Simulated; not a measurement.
## TiBr2 (model structure) sheet: optical absorption

A sheet has no bulk dielectric constant, so the results for TiBr2 (model structure) are given per area. The cell was made here by substitution or stacking, whether or not such a phase is known.

Method: DFT, PBE, plane-wave PAW, default files, scalar-relativistic, independent-particle optical response without local fields.

### Step 1. The structure

The cell holds 3 atoms: 2 Br and 1 Ti. Cell: a = 3.559 Å, b = 3.559 Å, c = 30.302 Å, α = 90.0°, β = 90.0°, γ = 120.0°. All I replaced by Br in a single layer of TiI2. Vacuum lies along c. The height across the vacuum is the one that the program set for its solve, not the one typed.

### Step 2. Relaxation

The structure was built or cut out here, so it is relaxed before any spectrum is computed.

This step: DFT, PBE, plane-wave PAW, default files, scalar-relativistic, relaxation.

The input, input.yaml:

```yaml
crystal:
  lattice:
    - [3.55900829, 0.0, 0.0]
    - [-1.77950415, 3.0821916, 0.0]
    - [0.0, 0.0, 19.52650579]
  atoms:
    - { symbol: Br, position: [0.0, 0.0, 0.58324962] }
    - { symbol: Br, position: [0.66666667, 0.33333333, 0.41675038] }
    - { symbol: Ti, position: [0.33333333, 0.66666667, 0.5] }
  periodic: [true, true, false]
kpoints:
  mp_grid: { grid: [9, 9, 1] }
scf:
  occupations: { method: fermi_dirac, width: 0.05 }
hamiltonian:
  xc: pbe
  pseudopotentials: { kind: paw }
output:
  forces: true
  stress: true
relax:
  f_tol: 0.02
  max_steps: 50
  cell: {}
```

Run with:

```sh
> dft run input.yaml --threads 4 --pin off --max-ram 8192MiB --backend cpu --events-out ev --progress --plain --runs-dir out
```

Numbers of over 12 decimals in the logs are rounded to 6 here.

The program printed:

```text
Warning: crystal.periodic: the lattice vector that does not repeat stood 0.000° off the slab's normal, 19.527 Å along it as the deck builds it. The run solves the slab on a vector along the normal, 30.302 Å long, with every atom where it was (on the deck's vector they left 16.28 Å outside them, and the widest stretch free of ions among them is 1.63 Å). A fractional position that the run reports is one of the run's ce [...]
crystal.periodic: the lattice vector that does not repeat stood 0.000° off the slab's normal, 19.527 Å along it as the deck builds it. The run solves the slab on a vector along the normal, 30.302 Å long, with every atom where it was (on the deck's vector they left 16.28 Å outside them, and the widest stretch free of ions among them is 1.63 Å). A fractional position that the run reports is one of the run's cell, which [...]
Engine: dft, x86_64-unknown-linux-gnu
Pseudopotentials: kind: paw
Pseudopotential: Br, paw, valence charge 7, recommended cutoff 420 eV (normal), Br.paw
Pseudopotential: Ti, paw, valence charge 12, recommended cutoff 420 eV (normal), Ti.paw
Functional definition: PBE
  parameter kappa = 0.804
  parameter beta = 0.066725
  exchange = pbe_x(kappa = kappa, mu = beta*pi^2/3)
  correlation = pbe_c(beta = beta)
Crystal: 3 atoms, lattice volume = 332.402 Å³
Basis set: ecut = 420 eV, 6419 PW (Γ), exchange–correlation on 48×48×432 points (8 copies of the dense FFT grid, shifted against one another)
Bands: 17, of which v1, the nominal top of the filled ones, is band 13 counted from 1 (12 counted from 0)
Symmetry: 12 space group operations
Space group: P-3m1 (ITA 164), of the structure as read, at distance tolerance 6.9e-5 Å
k-points: 12 of 81
Non-local potential: Br, projectors of the file, l = 0: 2, l = 1: 2, l = 2: 2
Non-local potential: Ti, projectors of the file, l = 0: 3, l = 1: 2, l = 2: 3, l = 3: 1
PAW form: soft (Blöchl's): semilocal exchange-correlation on the pseudo side does not see the compensation charge
PAW one-centre angular grid: Br, 110 points (default); XC on 64 Gauss nodes
PAW one-centre angular grid: Ti, 590 points (default); XC on 64 Gauss nodes
Initial density: superposition of atomic densities (neutral atoms: chi_scale 0, normalization atom), corrected by the library's trained network
Initial wavefunctions: pseudopotential atomic-orbital guess
Functional: x = pbe(κ = 0.804, μ = 0.219515), c = pbe(β = 0.066725)
SCF iter   1: F=—  HF=-8069.125696 eV  |F-HF|=—  |Δ(HF+E_count)|=         —  Δρ=1.35e-3  dr2=1.09e-2  ethr=1.77e-3  ⟨swp⟩=12.5  Hψ=1836  notcnv=0
preconditioner: auto → LDOS  [metal: Δε(μ)=0.096 eV  Ē_g=8.362 eV  σ=0.050 eV  W_gap=0.45  n_scr=16 (ndim 8)  ℏωp=8.6 eV  f_vac=0.762  D(μ)=4.00/eV (n_scr^D=14)  β→1.0]
SCF iter   2: F=—  HF=-8069.126337 eV  |F-HF|=—  |Δ(HF+E_count)|=   6.41e-4  Δρ=9.31e-4  dr2=1.67e-3  ethr=4.19e-5  ⟨swp⟩=3.3  Hψ=599  notcnv=0
SCF iter   3: F=—  HF=-8069.126264 eV  |F-HF|=—  |Δ(HF+E_count)|=   7.32e-5  Δρ=6.23e-4  dr2=9.86e-4  ethr=6.41e-6  ⟨swp⟩=2.0  Hψ=360  notcnv=0
SCF iter   4: F=—  HF=-8069.126028 eV  |F-HF|=—  |Δ(HF+E_count)|=   2.36e-4  Δρ=1.38e-4  dr2=9.94e-5  ethr=3.79e-6  ⟨swp⟩=3.1  Hψ=371  notcnv=0
SCF iter   5: F=—  HF=-8069.126117 eV  |F-HF|=—  |Δ(HF+E_count)|=   8.87e-5  Δρ=2.23e-5  dr2=1.06e-6  ethr=3.82e-7  ⟨swp⟩=3.2  Hψ=368  notcnv=0
SCF iter   6: F=—  HF=-8069.126119 eV  |F-HF|=—  |Δ(HF+E_count)|=   2.72e-6  Δρ=4.21e-6  dr2=1.02e-7  ethr=4.08e-9  ⟨swp⟩=3.3  Hψ=454  notcnv=0
SCF iter   7: F=-8069.126120 eV  HF=-8069.126120 eV  |F-HF|=8.87e-9  |Δ(HF+E_count)|=   1.48e-7  Δρ=1.25e-6  dr2=6.31e-9  ethr=3.85e-10  ⟨swp⟩=6.6  Hψ=919  notcnv=0
SCF 1 converged in 7 iterations: F = -8069.126120 eV  dr2 = 6.31e-9
  greatest PAW one-centre occupation: 0.999 electrons in one spin orbital (limit 2), on the Ti atom at site 2 (counted from 0), in its partial waves of l = 0
relax step   1: F+E_penalty+E_count = -8069.12611952 eV  Δ(F+E_penalty+E_count) = +0.000e0 eV  max|allowed force component| = 2.478e-1 eV/Å  Δτ_max = 0.0000 Å  P = +0.023 N/m  Ω = 332.402 Å³  fix = [c, alpha, beta]  reactions: c +0.000 N/m  (7 SCF iters, dr2 threshold 1.00e-7 eV, accepted)
Crystal: 3 atoms, lattice volume = 326.933 Å³
Basis set: ecut = 420 eV, 6335 PW (Γ), exchange–correlation on 48×48×432 points (8 copies of the dense FFT grid, shifted against one another)
Initial density: handed on by an earlier stage of this run
Initial wavefunctions: those handed on with the density
iter 1 solved again at ethr=1.21e-4 eV; its pass at ethr=3.10e-3 eV (dr2=3.16e-2 eV) is discarded
SCF iter   1: F=—  HF=-8069.142874 eV  |F-HF|=—  |Δ(HF+E_count)|=         —  Δρ=2.38e-3  dr2=3.06e-2  ethr=1.21e-4  ⟨swp⟩=2.0  Hψ=1916  notcnv=0
preconditioner: auto → LDOS  [metal: Δε(μ)=0.048 eV  Ē_g=8.323 eV  σ=0.050 eV  W_gap=0.23  n_scr=16 (ndim 8)  ℏωp=8.7 eV  f_vac=0.757  D(μ)=3.50/eV (n_scr^D=12)  β→1.0]
SCF iter   2: F=—  HF=-8069.138382 eV  |F-HF|=—  |Δ(HF+E_count)|=   4.49e-3  Δρ=1.09e-3  dr2=4.17e-3  ethr=1.18e-4  ⟨swp⟩=2.1  Hψ=263  notcnv=0
SCF iter   3: F=—  HF=-8069.138742 eV  |F-HF|=—  |Δ(HF+E_count)|=   3.60e-4  Δρ=7.38e-4  dr2=1.20e-3  ethr=1.60e-5  ⟨swp⟩=2.2  Hψ=308  notcnv=0
SCF iter   4: F=—  HF=-8069.138443 eV  |F-HF|=—  |Δ(HF+E_count)|=   2.99e-4  Δρ=2.44e-4  dr2=1.41e-4  ethr=4.61e-6  ⟨swp⟩=2.3  Hψ=353  notcnv=0
SCF iter   5: F=—  HF=-8069.138573 eV  |F-HF|=—  |Δ(HF+E_count)|=   1.30e-4  Δρ=8.10e-5  dr2=2.86e-5  ethr=5.41e-7  ⟨swp⟩=3.1  Hψ=426  notcnv=0
SCF iter   6: F=—  HF=-8069.138573 eV  |F-HF|=—  |Δ(HF+E_count)|=   1.85e-7  Δρ=2.08e-5  dr2=2.81e-6  ethr=1.10e-7  ⟨swp⟩=3.1  Hψ=372  notcnv=0
SCF iter   7: F=—  HF=-8069.138573 eV  |F-HF|=—  |Δ(HF+E_count)|=   9.21e-7  Δρ=7.72e-6  dr2=6.55e-7  ethr=1.08e-8  ⟨swp⟩=3.0  Hψ=374  notcnv=0
SCF iter   8: F=-8069.138573 eV  HF=-8069.138573 eV  |F-HF|=5.58e-8  |Δ(HF+E_count)|=   1.76e-8  Δρ=2.74e-6  dr2=8.28e-8  ethr=1.15e-9  ⟨swp⟩=6.0  Hψ=890  notcnv=0
SCF 2 converged in 8 iterations: F = -8069.138573 eV  dr2 = 8.28e-8
relax step   2: F+E_penalty+E_count = -8069.13857342 eV  Δ(F+E_penalty+E_count) = -1.245e-2 eV  max|allowed force component| = 1.278e-1 eV/Å  Δτ_max = 0.0712 Å  P = -0.665 N/m  Ω = 326.933 Å³  energy of the carried Pulay correction = +1.051e-4 eV  fix = [c, alpha, beta]  reactions: c -0.000 N/m  (8 SCF iters, dr2 threshold 3.00e-7 eV, accepted)
Crystal: 3 atoms, lattice volume = 325.028 Å³
Basis set: ecut = 420 eV, 6323 PW (Γ), exchange–correlation on 48×48×432 points (8 copies of the dense FFT grid, shifted against one another)
iter 1 solved again at ethr=1.20e-5 eV; its pass at ethr=3.10e-3 eV (dr2=3.12e-3 eV) is discarded
SCF iter   1: F=—  HF=-8069.142409 eV  |F-HF|=—  |Δ(HF+E_count)|=         —  Δρ=5.12e-4  dr2=2.89e-3  ethr=1.20e-5  ⟨swp⟩=2.3  Hψ=1861  notcnv=0
preconditioner: auto → LDOS  [metal: Δε(μ)=0.033 eV  Ē_g=8.286 eV  σ=0.050 eV  W_gap=0.16  n_scr=16 (ndim 8)  ℏωp=8.7 eV  f_vac=0.758  D(μ)=3.70/eV (n_scr^D=12)  β→1.0]
SCF iter   2: F=—  HF=-8069.142008 eV  |F-HF|=—  |Δ(HF+E_count)|=   4.01e-4  Δρ=3.40e-4  dr2=3.70e-4  ethr=1.11e-5  ⟨swp⟩=2.1  Hψ=296  notcnv=0
SCF iter   3: F=—  HF=-8069.141954 eV  |F-HF|=—  |Δ(HF+E_count)|=   5.35e-5  Δρ=1.43e-4  dr2=1.99e-4  ethr=1.42e-6  ⟨swp⟩=3.3  Hψ=440  notcnv=0
SCF iter   4: F=—  HF=-8069.142054 eV  |F-HF|=—  |Δ(HF+E_count)|=   9.92e-5  Δρ=6.30e-5  dr2=3.74e-5  ethr=7.64e-7  ⟨swp⟩=2.1  Hψ=311  notcnv=0
SCF iter   5: F=—  HF=-8069.142052 eV  |F-HF|=—  |Δ(HF+E_count)|=   2.01e-6  Δρ=2.38e-5  dr2=4.02e-6  ethr=1.44e-7  ⟨swp⟩=2.2  Hψ=283  notcnv=0
SCF iter   6: F=-8069.142052 eV  HF=-8069.142052 eV  |F-HF|=1.50e-7  |Δ(HF+E_count)|=   1.54e-7  Δρ=4.35e-6  dr2=5.45e-8  ethr=1.15e-9  ⟨swp⟩=5.4  Hψ=1204  notcnv=0
SCF 3 converged in 6 iterations: F = -8069.142052 eV  dr2 = 5.45e-8
relax step   3: F+E_penalty+E_count = -8069.14205186 eV  Δ(F+E_penalty+E_count) = -3.478e-3 eV  max|allowed force component| = 2.280e-2 eV/Å  Δτ_max = 0.0107 Å  P = -0.261 N/m  Ω = 325.028 Å³  energy of the carried Pulay correction = +1.422e-4 eV  fix = [c, alpha, beta]  reactions: c -0.000 N/m  (6 SCF iters, dr2 threshold 3.00e-7 eV, accepted)
[...]
relax step   4: F+E_penalty+E_count = -8069.14273343 eV  Δ(F+E_penalty+E_count) = -6.816e-4 eV  max|allowed force component| = 4.333e-3 eV/Å  Δτ_max = 0.0024 Å  P = -0.011 N/m  Ω = 322.617 Å³  energy of the carried Pulay correction = +1.893e-4 eV  fix = [c, alpha, beta]  reactions: c -0.000 N/m  (5 SCF iters, dr2 threshold 9.69e-8 eV, accepted)
Initial wavefunctions: pseudopotential atomic-orbital guess (no wavefunctions were taken with the density)
iter 1 solved again at ethr=8.56e-8 eV; its pass at ethr=3.10e-3 eV (dr2=2.23e-5 eV) is discarded
SCF iter   1: F=—  HF=-8069.142413 eV  |F-HF|=—  |Δ(HF+E_count)|=         —  Δρ=1.20e-5  dr2=1.33e-7  ethr=8.56e-8  ⟨swp⟩=7.0  Hψ=2892  notcnv=0
preconditioner: auto → LDOS  [metal: Δε(μ)=0.024 eV  Ē_g=8.333 eV  σ=0.050 eV  W_gap=0.12  n_scr=16 (ndim 8)  ℏωp=8.8 eV  f_vac=0.758  D(μ)=3.57/eV (n_scr^D=12)  β→1.0]
SCF iter   2: F=—  HF=-8069.142520 eV  |F-HF|=—  |Δ(HF+E_count)|=   1.07e-4  Δρ=2.84e-6  dr2=2.69e-8  ethr=5.13e-10  ⟨swp⟩=3.2  Hψ=501  notcnv=0
SCF iter   3: F=—  HF=-8069.142520 eV  |F-HF|=—  |Δ(HF+E_count)|=   3.59e-8  Δρ=1.52e-6  dr2=6.90e-9  ethr=1.04e-10  ⟨swp⟩=2.8  Hψ=402  notcnv=0
SCF iter   4: F=—  HF=-8069.142520 eV  |F-HF|=—  |Δ(HF+E_count)|=   4.67e-9  Δρ=7.84e-7  dr2=2.20e-9  ethr=2.65e-11  ⟨swp⟩=2.8  Hψ=336  notcnv=0
SCF iter   5: F=—  HF=-8069.142520 eV  |F-HF|=—  |Δ(HF+E_count)|=   5.20e-9  Δρ=2.93e-7  dr2=1.34e-10  ethr=8.45e-12  ⟨swp⟩=2.7  Hψ=396  notcnv=0
SCF iter   6: F=-8069.142520 eV  HF=-8069.142520 eV  |F-HF|=3.24e-10  |Δ(HF+E_count)|=   1.93e-9  Δρ=4.09e-8  dr2=2.81e-12  ethr=1.00e-12  ⟨swp⟩=8.0  Hψ=1485  notcnv=0
SCF 5 converged in 6 iterations: F = -8069.142520 eV  dr2 = 2.81e-12
relax step   5: F+E_penalty+E_count = -8069.14252001 eV  Δ(F+E_penalty+E_count) = +2.134e-4 eV  max|allowed force component| = 4.483e-3 eV/Å  Δτ_max = 0.0000 Å  P = -0.008 N/m  Ω = 322.617 Å³  fix = [c, alpha, beta]  reactions: c -0.000 N/m  stress off target by 8.33e-3 N/m on what of the cell is left free  SCF on the basis re-selected at this cell (its energy is not comparable with the rows above)  (6 SCF iters)
basis re-selected at this cell: Δ(F+E_penalty+E_count) = +2.134e-4 eV, ΔP = +0.003 N/m vs the last step (what re-selecting the basis moved, of the pressure what is left beyond the Pulay correction that the steps carried, after the strain that the cell walked since its last selection, with what the two solves' SCF thresholds leave and, on support functions, any second-order correction that the steps lacked; it is no m [...]
SCF converged after 6 iterations
Free energy (F): -8069.142520 eV
Harris-Foulkes:  -8069.142520 eV  (|F-HF|=3.24e-10)
Internal energy: -8069.114478 eV  (E = F + TS)
E sigma→0 (E₀):  -8069.128499 eV
Entropy (-TS):   -0.028042 eV (-9.347 meV/atom)
Fermi energy:    -3.776247 eV
--- Per-component energies (eV) ---
  E_band       = -546.553386
  E_kinetic    = 539.688313
  E_local      = -36050.567883  (includes V_loc(G=0)·N_el)
  E_nonlocal   = 151.050129
  E_hartree    = 17668.707002
  E_xc         = -626.186327
  E_vxc        = -328.884884  (∫ρ·V_xc dr)
  E_paw        = -5541.888889  (= ΣΔE_a)
  E_vpaw       = -195.253286  (= ΣTr[D̂ρ^β])
  E_aug_tail   = 0.000122  (compensation charges beyond the density's cutoff)
  E_ewald      = 15790.083055
  E_smearing   = -0.028042  (= −TS)
  E_closure    = 0.000000  (closes the sum)
  Σ components = -8069.142520   (vs F -8069.142520, Δ=0.00e0)
--- Forces (eV/Å), atoms counted from 1 ---
  atom   1  Br    -0.00000000    -0.00000000     0.00448276
  atom   2  Br     0.00000000     0.00000000    -0.00448276
  atom   3  Ti     0.00000000     0.00000000     0.00000000
  max |Σ_I F_I| component: 1.16e-18 eV/Å
--- 2D stress c σ (N/m, compression-positive) ---
       -0.008332      -0.000000      -0.000000
       -0.000000      -0.008332      -0.000000
       -0.000000      -0.000000      -0.000000
  P = ½ c Tr σ = -0.0083 N/m
--- Relaxed structure (4 steps of the walk, 4 accepted, 1 SCFs on fresh bases) ---
  F+E_penalty+E_count = -8069.14252001 eV   max|allowed force component| = 4.483e-3 eV/Å   (the final SCF, on the basis selected at the relaxed cell)
  cell:  # Å, volume = 322.6171 Å³
    - [3.506231, 2.8439433411299225e-9, 0]
    - [-1.753116, 3.036485, 0]
    - [0, 0, 30.302297]
  atoms:
    - { symbol: Br, position: [1.4107783969008531e-18, 1.687505996577594e-18, 0.377918] }
    - { symbol: Br, position: [0.666667, 0.333333, 0.266472] }
    - { symbol: Ti, position: [0.333333, 0.666667, 0.322195] }
```

Elapsed: 2.7 s, on 4 threads of AMD EPYC 9R45, shared host; peak memory 0.7 GiB.

With the open boundary the program solves in a cell lengthened to 30.3 Å along the normal; volumes below are of that cell.

Relaxation path:

```tsv
step	energy less that of the first step (eV)	largest force component (eV/Å)	volume (Å³)
1	0.0000	0.2478	332.40
2	-0.0125	0.1278	326.93
3	-0.0159	0.0228	325.03
4	-0.0166	0.0043	322.62
5*	-0.0164	0.0045	322.62
```

Relaxation steps marked * repeat the geometry before them on a plane-wave basis chosen anew for their cell, so energy and pressure can jump there.

The run keeps the 12 symmetry operations that it works with, so distortions that break them were not tested.

```tsv
cell as run	before	after	change
a (Å)	3.559	3.506	-1.5 %
b (Å)	3.559	3.506	-1.5 %
```

The atoms that moved most (Å, along periodic axes as changes of fractional coordinates times the final cell, across vacuum about the mean position):

```tsv
atom	dx	dy	dz	length
Br1	0.000	0.000	0.063	0.063
Br2	0.000	0.000	-0.063	0.063
```

The relaxed structure:

```cif
data_structure
_symmetry_space_group_name_H-M 'P 1'
_symmetry_Int_Tables_number 1
_cell_length_a 3.5062
_cell_length_b 3.5062
_cell_length_c 30.3023
_cell_angle_alpha 90.000
_cell_angle_beta 90.000
_cell_angle_gamma 120.000
_cell_volume 322.62
loop_
_atom_site_label
_atom_site_type_symbol
_atom_site_fract_x
_atom_site_fract_y
_atom_site_fract_z
_atom_site_occupancy
Br1 Br 0.00000 0.00000 0.37792 1
Br2 Br 0.66667 0.33333 0.26647 1
Ti3 Ti 0.33333 0.66667 0.32220 1
```

The relaxation ends with a largest force component of 0.0045 eV/Å.

### Step 3. Ground state and bands

The self-consistent density comes first; it also tells whether there is a gap, which decides the occupations and the need for a Drude term.

This step: DFT, PBE, plane-wave PAW, default files, scalar-relativistic, ground state.

The cell differs from the one that the last finished run ended in (c 30.302 → 18.380 Å).

The input, input.yaml:

```yaml
crystal:
  lattice:
    - [3.5062313945, 2.8e-09, 0.0]
    - [-1.7531156997, 3.0364854577, 0.0]
    - [0.0, 0.0, 18.38]
  atoms:
    - { symbol: Br, position: [0.0, 0.0, 0.5918683911] }
    - { symbol: Br, position: [0.6666666667, 0.3333333333, 0.4081316089] }
    - { symbol: Ti, position: [0.3333333333, 0.6666666667, 0.5] }
kpoints:
  mp_grid: { grid: [9, 9, 1] }
  band_path:
    path:
      - [0.0, 0.0, 0.0]
      - [0.5, 0.0, 0.0]
      - [0.33333333, 0.33333333, 0.0]
      - [0.0, 0.0, 0.0]
    npoints: 20
scf:
  occupations: { method: fermi_dirac, width: 0.05 }
  n_extra_bands: 7
hamiltonian:
  xc: pbe
  pseudopotentials: { kind: paw }
output:
  forces: true
  stress: true
  populations: true
  write_bands: true
```

The program printed:

```text
[...]
Crystal: 3 atoms, lattice volume = 195.685 Å³
Basis set: ecut = 420 eV, 3811 PW (Γ), exchange–correlation on 48×48×250 points (8 copies of the dense FFT grid, shifted against one another)
Bands: 20, of which v1, the nominal top of the filled ones, is band 13 counted from 1 (12 counted from 0)
Symmetry: 12 space group operations
[...]
k-points: 12 of 81
[...]
SCF iter   1: F=—  HF=-8069.138251 eV  |F-HF|=—  |Δ(HF+E_count)|=         —  Δρ=1.41e-3  dr2=3.63e-3  ethr=1.77e-3  ⟨swp⟩=9.8  Hψ=1703  notcnv=0
[...]
SCF iter   7: F=-8069.142519 eV  HF=-8069.142519 eV  |F-HF|=2.13e-8  |Δ(HF+E_count)|=   7.45e-8  Δρ=2.22e-6  dr2=2.07e-8  ethr=3.85e-10  ⟨swp⟩=11.2  Hψ=1223  notcnv=0
SCF 1 converged in 7 iterations: F = -8069.142519 eV  dr2 = 2.07e-8
[...]
NSCF: frozen V_eff on 61 k-points
SCF converged after 7 iterations
Free energy (F): -8069.142519 eV
[...]
Internal energy: -8069.114476 eV  (E = F + TS)
E sigma→0 (E₀):  -8069.128498 eV
Entropy (-TS):   -0.028043 eV (-9.348 meV/atom)
Fermi energy:    0.656002 eV
[...]
--- Forces (eV/Å), atoms counted from 1 ---
  atom   1  Br     0.00000000    -0.00000000     0.00442062
  atom   2  Br    -0.00000000     0.00000000    -0.00442062
  atom   3  Ti     0.00000000     0.00000000     0.00000000
  max |Σ_I F_I| component: 2.31e-18 eV/Å
--- Stress (GPa, compression-positive) ---
       -0.004587       0.000000      -0.000000
        0.000000      -0.004587       0.000000
       -0.000000      -0.000000       0.012209
  P = ⅓ Tr σ = 0.0010 GPa (0.010 kbar)
--- Band table (eV; the first three rows and the last of 12) ---
  k-point 0: bands = [... 9 lower, -3.2537, -2.1842, -2.1842, 0.3447, 0.6878, 0.6878, 2.0987, 2.0987, ... 3 higher]
  k-point 1: bands = [... 9 lower, -3.2865, -2.8988, -2.3780, 0.3862, 0.7178, 0.8512, 1.8960, 2.1089, ... 3 higher]
  k-point 2: bands = [... 9 lower, -3.6408, -3.3941, -2.7598, 0.1572, 0.9938, 1.1741, 1.9067, 2.1806, ... 3 higher]
  k-point 11: bands = [... 9 lower, -4.7170, -4.2754, -4.2754, 1.1168, 1.1168, 1.4458, 2.4359, 2.4359, ... 3 higher]
--- Löwdin populations: 3 sites ---
  site symbol       q [e]
     0     Br      7.1583
     1     Br      7.1583
     2     Ti     11.5052
  spilling = 0.006854 (of n_electrons = 26.000000)
```

Run time: 0.86 s. Hardware: 4 threads; peak memory 0.58 GiB.

The column dr2 measures how far the density is from self-consistency, as an energy; F and HF (Harris–Foulkes) agree once it is small.

Read-outs, printed or worked out from the files:

| Item | Value |
| --- | --- |
| free energy | -8069.1425 eV |
| Fermi energy | 0.6560 eV |
| electrons | 26 |
| symmetry operations | 12 |
| gap on the path | 0 eV |

There are states at the Fermi level within the smearing, so the occupations stay smeared and the carriers get a Drude term.

The electronic bands at the labelled points (eV, zero at the Fermi level; # counts the bands kept):

```tsv
point	#4	#5	#6	#7	#8	#9	#10	#11
Γ	-3.91	-2.84	-2.84	-0.31	0.03	0.03	1.44	1.44
halfway	-4.37	-4.09	-3.50	-0.58	0.44	0.60	1.33	1.55
M	-4.83	-4.39	-3.87	-1.05	1.07	1.26	1.73	2.21
halfway	-4.91	-4.80	-4.79	-0.43	0.89	1.12	1.53	2.13
K	-5.37	-4.93	-4.93	0.46	0.46	0.79	1.78	1.78
halfway	-4.50	-4.31	-3.97	-0.10	-0.07	0.93	1.30	1.64
Γ	-3.91	-2.84	-2.84	-0.31	0.03	0.03	1.44	1.44
```

[end of part 1 of 2]

[Logs are printed without paths, hosts, clocks, repeated set-up lines and the standing remarks that a program may print on its own settings, such as how far it seeks lower states.]

[Hosts, paths, dates, database ids (printed as entryN), source tags and the programs' standing remarks are cut or masked in the printed files.]
